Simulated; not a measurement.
# MgO (Fm-3m): N_O, q = 0, part 2 of 2

How does the lattice of MgO (Fm-3m) respond to N_O at charge 0, and which states lie at the filling edge? The model is a cell of 54 host atoms with 1 O taken out and 1 N put in.

Plane-wave PAW DFT, r2SCAN; relaxation and single points of a defect supercell.

So far: The structure; Relaxation, r2SCAN.

## 3. Single point

Level of this step: plane-wave PAW DFT, r2SCAN; single point of a neutral defect supercell on the structure relaxed with r2SCAN.

Defect states can disperse in a cell of this size, so the energy is taken again at a 2×2×2 shifted mesh, on the relaxed structure. This run also reports how far each state near the gap is spread, and the spin density at the nuclei.

The sampling is now a 2×2×2 shifted mesh.

The input, q0_M1.point/input.yaml:

```yaml
crystal:
  checkpoint: "../q0_M1.relax.run"
  host: checkpoint
basis:
  ecutwfc: 500
  xc_grid: 2
hamiltonian:
  xc: r2scan
kpoints:
  mp_grid: { grid: [2, 2, 2], shift: [0.5, 0.5, 0.5] }
magnetization:
  spin_polarized: true
  initial_magnetization: 1
  spin_locking: { lock_magnetization: hard }
scf:
  occupations: { method: fermi_dirac, width: 0.01 }
  max_iter: 100
output:
  forces: true
  eigenvalues: true
  charged_corrections:
    epsilon: 3.23
    static_epsilon: 10.09
    defect_position: [0.5, 0.5, 0.5]
  eigenstates: { localisation: true }
  populations: true
  efg: {}
  band_densities: [{ bands: [v1, v1] }, { bands: [c1, c1] }]
  write_density: true
  write_potential: true
  volumetric_format: npy
  elf: true
checkpoint:
  read: "../q0_M1.relax.run"
  write: "../q0_M1.point.run"
  compress: false
  write_wavefunctions: false
  write_every: 100000
```

Launch:

```console
$ dft run input.yaml --threads 4 --pin off --max-ram 7536MiB --backend cpu --events-out ev --progress --plain --runs-dir out
```

Numbers of over 12 decimals in the logs are rounded to 6 here.

What it wrote:

```text
[...]
crystal.checkpoint: the structure is that of <dir>, a `relax` run, at its step 12: its result, under r2scan at a charge of 0 e; 54 atoms read, 0 with a starting moment; crystal.structure_sha256 for this input is
[...]
Crystal: 54 atoms, lattice volume = 501.666 Å³
Basis set: ecut = 500 eV, 12675 PW (Γ), exchange–correlation on 144×144×144 points (8 copies of the dense FFT grid, shifted against one another)
Bands: 270, of which v1, the nominal top of the filled ones, is band 216 counted from 1 (215 counted from 0)
Symmetry: 1 space group operations
[...]
k-points: 4 of 8 (time reversal used)
[...]
Stability of the state it starts from, as read at its close in the collinear treatment: not read, because the mixer in use, unlike msr1, does not test its closes by its own steps (another_mixer); its run was given moments
Starting moments: Σ|m| = 1 μB on 54 of 54 sites; this step starts from the density that it was given
[...]
SCF iter  13: F=-67267.767715 eV  HF=-67267.767715 eV  |F-HF|=1.96e-9  |Δ(HF+E_count)|=   5.56e-8  Δρ=8.00e-7 (↑6.45e-7 ↓8.00e-7)  dr2=4.44e-9  dr2_τ=8.27e-11  dr2_m=1.99e-10  M=1.000 μB ∫|m|=1.136 μB  ethr=7.13e-12  ⟨swp⟩=8.9  Hψ=12147  notcnv=0
SCF 1 converged in 13 iterations: F = -67267.767715 eV  dr2 = 4.44e-9
[...]
this state was not tested for a lower state beside it, because the mixer in use, unlike msr1, does not test its closes by its own steps (another_mixer; see scf.mixing.algorithm and scf.lower_state_search)
SCF converged after 13 iterations
Magnetization: 1.0000 μB (216.0000 up, 215.0000 down)
Absolute magnetization: 1.1356 μB (∫|ρ↑−ρ↓|, with the PAW one-centre terms)
[...]
Per-site moments (μB) at R_I (Å): [(-1.0575992599936167e-5, 0.864478), (0.000966059, 0.864580), (-3.954817006212038e-5, 0.857864), [... 51 left out ...]
Free energy (F): -67267.767715 eV
[...]
Internal energy: -67267.767715 eV  (E = F + TS)
E sigma→0 (E₀):  -67267.767715 eV
Fermi energy:    8.995267 (↑ 11.109193, ↓ 8.995267) eV
[...]
--- Forces (eV/Å), atoms counted from 1 ---
  atom   1  Mg     0.00137067     0.00235283     0.00013371
  atom   2  O      0.00634568     0.00719049    -0.01196809
  [... 9 atoms left out ...]
  atom  12  O     -0.00652765    -0.00125849     0.02901512
  [... 15 atoms left out ...]
  atom  28  N      0.00035995    -0.00140085     0.00071709
  atom  29  Mg     0.02679029     0.02215909     0.01692070
  [... 2 atoms left out ...]
  atom  32  O     -0.00009105     0.01062451    -0.03015514
  atom  33  Mg     0.04365885    -0.05113742     0.01432481
  [... 1 atom left out ...]
  atom  35  Mg     0.04975164    -0.04452384    -0.02262018
  [... 8 atoms left out ...]
  atom  44  O      0.00603642    -0.00084618    -0.02948604
  atom  45  Mg    -0.04997364     0.04713621     0.02617515
  [... 1 atom left out ...]
  atom  47  Mg    -0.04507592     0.05030625    -0.01311427
  [... 3 atoms left out ...]
  atom  51  Mg    -0.02699184    -0.02343867    -0.01628851
  [... 3 atoms left out ...]
  max |Σ_I F_I| component: 8.88e-3 eV/Å
--- PAW observables at the nuclei: V_zz in 10²¹ V/m², potentials from the cell's mean, atoms counted from 1 ---
  [... 22 lines on atoms farther from the defect left out ...]
  atom  12  O  V_zz =    +0.930673   η = 0.3300   by run symmetry: allowed
            electrostatic potential = -624.250108 V   contact ρ = 2149.869260 e/Å³   contact ρ_s (e/Å³): all electrons +0.095450, valence +0.159607
  [... 30 lines on atoms farther from the defect left out ...]
  atom  28  N  V_zz =   +13.194315   η = 0.0151   by run symmetry: allowed
[...]
atom  29  Mg V_zz =    -0.299827   η = 0.4043   by run symmetry: allowed
[...]
atom  32  O  V_zz =    +0.817024   η = 0.3533   by run symmetry: allowed
[...]
atom  33  Mg V_zz =    -0.680236   η = 0.1454   by run symmetry: allowed
[...]
atom  35  Mg V_zz =    -0.613335   η = 0.1586   by run symmetry: allowed
[...]
atom  44  O  V_zz =    +0.934510   η = 0.3305   by run symmetry: allowed
[...]
atom  45  Mg V_zz =    -0.613603   η = 0.1593   by run symmetry: allowed
[...]
atom  47  Mg V_zz =    -0.679019   η = 0.1450   by run symmetry: allowed
[...]
atom  51  Mg V_zz =    -0.297037   η = 0.4131   by run symmetry: allowed
[...]
--- Band table (eV; the first three rows and the last of 8) ---
[...]
[... further k-points left out ...]
--- Löwdin populations: 54 sites ---
  site symbol       q [e]    m [muB]
     0     Mg      8.4368     0.0000
     1      O      7.4201     0.0011
  [... 9 atoms left out ...]
    11      O      7.4034     0.0339
  [... 15 atoms left out ...]
    27      N      6.4812     0.8533
    28     Mg      8.4429    -0.0024
  [... 2 atoms left out ...]
    31      O      7.4048     0.0314
    32     Mg      8.4452    -0.0036
  [... 1 atom left out ...]
    34     Mg      8.4449    -0.0034
  [... 8 atoms left out ...]
    43      O      7.4033     0.0338
    44     Mg      8.4449    -0.0034
  [... 1 atom left out ...]
    46     Mg      8.4452    -0.0036
  [... 3 atoms left out ...]
    50     Mg      8.4430    -0.0024
  [... 3 atoms left out ...]
  spilling = 0.008777 (of n_electrons = 431.000000)
--- Band densities, each state counted as filled ---
  window                                       electrons  max residual (eV)  cut levels
  bands: [v1, v1]                    1.000000 + 1.000000             1.4e-4           0
  bands: [c1, c1]                    1.000000 + 1.000000             4.1e-4           0
```

Wall time 3.7 min (4 threads of Arm Neoverse V1, shared host); peak memory 3.9 GiB.

Under r2SCAN at a 2×2×2 shifted mesh the largest force component on this structure is 0.05 eV/Å.

From eigenstates.tsv, first k-point; energies on the run's zero. The participation number counts the atoms that a state is spread over, of 54; bands count from 0.

```tsv
spin	band	energy (eV)	occupation	participation	largest share on	share
down	209	7.386	1.00	25.5	O2	0.07
down	210	7.394	1.00	25.5	O54	0.07
down	211	7.641	1.00	26.4	O14	0.05
down	212	7.655	1.00	27.5	O52	0.05
down	213	8.302	1.00	2.8	N28	0.59
down	214	8.496	1.00	3.1	N28	0.55
down	215	9.723	0.00	2.4	N28	0.64
down	216	14.023	0.00	53.4	O14	0.02
down	217	15.925	0.00	52.9	O54	0.02
down	218	16.598	0.00	50.9	O2	0.03
down	219	16.611	0.00	51.1	O24	0.03
up	210	7.372	1.00	25.9	O2	0.07
up	211	7.433	1.00	29.6	N28	0.06
up	212	7.619	1.00	25.5	O14	0.05
up	213	7.733	1.00	28.0	N28	0.08
up	214	8.005	1.00	3.2	N28	0.55
up	215	8.215	1.00	3.7	N28	0.49
up	216	14.003	0.00	53.5	O14	0.02
up	217	15.911	0.00	53.0	O54	0.02
up	218	16.587	0.00	50.9	O42	0.03
up	219	16.602	0.00	51.0	O32	0.03
up	220	16.608	0.00	50.0	O50	0.04
```

Under r2SCAN at the first k-point of a 2×2×2 shifted mesh, the highest filled state is spin down, spread over 3 of 54 atoms, and the lowest empty one, 1.23 eV above it, is spin down, spread over 2 of 54 atoms.

Löwdin populations of the atoms near the centre, and their excess over far atoms of the same element, which can also hold differences between inequivalent host sites (the log counts sites from 0):

```tsv
atom	distance from the centre (Å)	electrons	excess
N28	0.00	6.481	-
Mg47	2.12	8.445	0.007
Mg45	2.12	8.445	0.007
Mg33	2.12	8.445	0.007
Mg35	2.12	8.445	0.007
Mg51	2.14	8.443	0.005
Mg29	2.14	8.443	0.005
O44	2.96	7.403	-0.018
```

The largest moments in the atoms' spheres: N28 0.63, O12 0.03, O44 0.03, O24 0.03, O32 0.03, O26 0.02 μB.

Isotropic hyperfine couplings from the contact spin densities (Fermi contact term with core polarisation, no dipolar part), the largest:

```tsv
atom	isotope	distance from the centre (Å)	contact spin density (e/Å³)	A (MHz)
N28	14N	0.00	0.466	22.3
O12	17O	2.96	0.0954	-8.6
O44	17O	2.96	0.0952	-8.6
O24	17O	2.97	0.0862	-7.7
O32	17O	2.96	0.0861	-7.7
O26	17O	2.98	0.0543	-4.9
O30	17O	2.98	0.0542	-4.9
O16	17O	3.00	-0.0225	2.0
O40	17O	3.00	-0.0225	2.0
O22	17O	3.00	-0.0205	1.8
```

Spin density in the ac plane at fractional y = 0.500, through the centre, with atoms of O and N within 0.45 Å of it.

Values in units of 1e-1 e/Å³, 13 rows by 16 columns, each cell a mean:
```
0.0 0.1 0.0 0.0 0.0 0.0 0.0 0.0 0.0 0.0 0.0 0.0 0.0 0.0 0.0 0.0
0.0 0.2 0.4 0.0 0.0 0.0 0.0 0.1 0.2 0.0 0.0 0.0 0.0 0.0 0.0 0.0
0.0 0.0 0.2 0.6 0.1 0.0 0.0 0.2 0.3 0.0 0.0 0.0 0.0 0.0 0.0 0.0
0.0 0.0 0.0 0.1 0.0 0.0 0.1 0.0 0.0 0.0 0.0 0.0 0.0 0.0 0.0 0.0
0.0 0.0 0.0 0.0 0.0 0.2 0.8 0.9 0.2 0.0 0.0 0.0 0.0 0.0 0.0 0.0
0.0 0.0 0.0 0.0 0.0 0.1 1.4 5.7 2.2 0.0 0.0 0.0 0.0 0.0 0.0 0.0
0.0 0.0 0.0 0.0 0.0 0.0 0.0 1.8 4.8 0.9 0.0 0.0 0.0 0.0 0.0 0.0
0.0 0.0 0.0 0.0 0.0 0.0 0.0 0.5 3.6 2.5 0.4 0.0 0.0 0.0 0.0 0.0
0.0 0.0 0.0 0.0 0.0 0.0 0.0 0.0 0.3 0.5 0.2 0.0 0.0 0.0 0.0 0.0
0.0 0.0 0.0 0.0 0.0 0.0 0.0 0.1 0.0 0.0 0.0 0.0 0.2 0.1 0.0 0.0
0.0 0.0 0.0 0.0 0.0 0.0 0.0 0.2 0.3 0.0 0.0 0.0 0.4 0.4 0.1 0.0
0.0 0.0 0.0 0.0 0.0 0.0 0.0 0.1 0.2 0.0 0.0 0.0 0.0 0.1 0.3 0.1
0.0 0.0 0.0 0.0 0.0 0.0 0.0 0.0 0.0 0.0 0.0 0.0 0.0 0.0 0.0 0.0
```
Columns run along a (8.9 Å), rows up along c (8.9 Å). Atoms in or near the plane, at fractional coordinates: O at (0.17, 0.17), O at (0.16, 0.50), O at (0.17, 0.83), O at (0.50, 0.17), N at (0.50, 0.50), O at (0.50, 0.83), O at (0.83, 0.17), O at (0.84, 0.50), O at (0.83, 0.83).

Electrostatic potential energy in the ac plane at fractional y = 0.500, through the centre, with atoms of O and N within 0.45 Å of it. With pseudopotentials it is smooth inside the atoms' cores, unlike the true potential.

Ten even steps from '0' (-37 eV) to '9' (11 eV), each cell a mean:
```
9999999999999999999999999
9998999999978999999879999
9962379999732599999424899
9961028999820169999400499
9994016999961049999820289
9999647999997569999985599
9999999999999999999999999
9999999999999999999999999
9999999999999999999999999
9987999999878999999889999
9952389999721599999424899
9961038999810069999500499
9984017999961039999830279
9999658999997469999985589
9999999999999999999999999
9999999999999999999999999
9999999999999999999999999
9998999999988999999879999
9962379999732699999414899
9961028999820169999400499
9994016999961049999820389
9999647999997569999985599
9999999999999999999999999
9999999999999999999999999
```
Columns run along a (8.9 Å; values clipped at the 3rd and 97th percentile), rows up along c (8.9 Å). Atoms in or near the plane, at fractional coordinates: O at (0.17, 0.17), O at (0.16, 0.50), O at (0.17, 0.83), O at (0.50, 0.17), N at (0.50, 0.50), O at (0.50, 0.83), O at (0.83, 0.17), O at (0.84, 0.50), O at (0.83, 0.83).

ELF in the ac plane at fractional y = 0.500, through the centre, with atoms of O and N within 0.45 Å of it. It is the smooth field of the valence electrons, not physical close to the nuclei.

Values, 13 rows by 16 columns, each cell a mean:
```
0.29 0.62 0.57 0.28 0.06 0.16 0.57 0.63 0.40 0.11 0.08 0.46 0.66 0.51 0.19 0.05
0.36 0.79 0.67 0.74 0.39 0.18 0.72 0.72 0.69 0.58 0.13 0.57 0.78 0.65 0.70 0.23
0.14 0.59 0.69 0.70 0.73 0.19 0.41 0.73 0.64 0.79 0.37 0.23 0.70 0.65 0.78 0.57
0.08 0.12 0.43 0.66 0.60 0.19 0.08 0.31 0.58 0.65 0.32 0.06 0.20 0.51 0.66 0.46
0.21 0.44 0.34 0.16 0.10 0.15 0.37 0.41 0.26 0.12 0.08 0.28 0.44 0.30 0.13 0.08
0.42 0.79 0.75 0.65 0.21 0.31 0.76 0.67 0.74 0.54 0.12 0.56 0.80 0.75 0.58 0.13
0.21 0.72 0.58 0.69 0.62 0.19 0.72 0.67 0.43 0.83 0.42 0.32 0.75 0.53 0.75 0.50
0.10 0.25 0.64 0.77 0.68 0.18 0.21 0.61 0.70 0.71 0.47 0.09 0.35 0.69 0.78 0.60
0.11 0.21 0.19 0.24 0.22 0.10 0.20 0.22 0.23 0.24 0.14 0.17 0.23 0.19 0.25 0.18
0.38 0.75 0.73 0.49 0.12 0.21 0.69 0.76 0.60 0.22 0.11 0.57 0.77 0.70 0.37 0.07
0.29 0.77 0.58 0.70 0.55 0.16 0.68 0.67 0.60 0.70 0.19 0.49 0.76 0.53 0.75 0.35
0.11 0.42 0.73 0.77 0.74 0.21 0.25 0.68 0.75 0.79 0.40 0.13 0.57 0.75 0.79 0.60
0.08 0.10 0.24 0.45 0.42 0.13 0.08 0.17 0.38 0.46 0.21 0.07 0.13 0.29 0.45 0.31
```
Columns run along a (8.9 Å), rows up along c (8.9 Å). Atoms in or near the plane, at fractional coordinates: O at (0.17, 0.17), O at (0.16, 0.50), O at (0.17, 0.83), O at (0.50, 0.17), N at (0.50, 0.50), O at (0.50, 0.83), O at (0.83, 0.17), O at (0.84, 0.50), O at (0.83, 0.83).

From the caveats of place-levels on the r2SCAN run of this state at a 2×2×2 shifted mesh, each cut to its opening words:

- charge 0 (1 μB): its alignment with the host at atomic sites is doubtful: the cell is too small to show whether the defect's potential has decayed: take a larger one
- charge 0 (1 μB): flagged: stability check not made

## 4. Outcome

```json
{
 "charge": "0",
 "total moment": "1.00 μB, locked in the input",
 "energy gained in the first finished relaxation of this state as set up": "0.90 eV, from the randomly displaced start",
 "largest displacement from the ideal sites": "0.06 Å",
 "neighbours of N28": "Mg 2.12, Mg 2.12, Mg 2.12, Mg 2.12, Mg 2.14, Mg 2.14 Å",
 "move of N28 off its site": "0.00 Å",
 "highest filled state at the first k-point": "spin down, spread over 3 of 54 atoms",
 "lowest empty state at the first k-point": "1.23 eV above it, spin down, spread over 2 of 54 atoms",
 "largest moment in an atom's sphere": "0.63 μB on N28",
 "largest contact hyperfine coupling": "22 MHz (14N, N28)"
}
```

**Reading.** At charge 0 the cell relaxes by 0.90 eV from its start (a figure that depends in part on that start) in its first finished relaxation; after the last one (r2SCAN) atoms stand up to 0.06 Å from the ideal sites; at the first k-point the highest filled state is spread over 3 of 54 atoms and the lowest empty one lies 1.23 eV above it. place-levels (r2SCAN) holds charge 0 at 1 μB, and puts (0/−1) at 1.78 eV above the valence top, with a gap of 5.68 eV. The energy fell by 0.899 eV from the randomly displaced start; against the sites as typed, Mg29 ends farthest off, by 0.06 Å, once the mean shift is taken out. Keep in mind: the images are only 8.9 Å apart; r2SCAN makes the gap too small and tends to spread out bound carriers.

[Logs are printed without paths, hosts, clocks, repeated set-up lines and the standing remarks that a program may print on its own settings, such as how far it seeks lower states.]

[Hosts, paths, dates, database ids (printed as entryN), source tags and the programs' standing remarks are cut or masked in the printed files.]

[A defect's name tells the site on which it was built; relaxed atoms can leave that site.]

[For some hosts the program warned that the k-mesh of the response run may be too coarse for force constants and the static dielectric constant; such warnings are not shown here.]
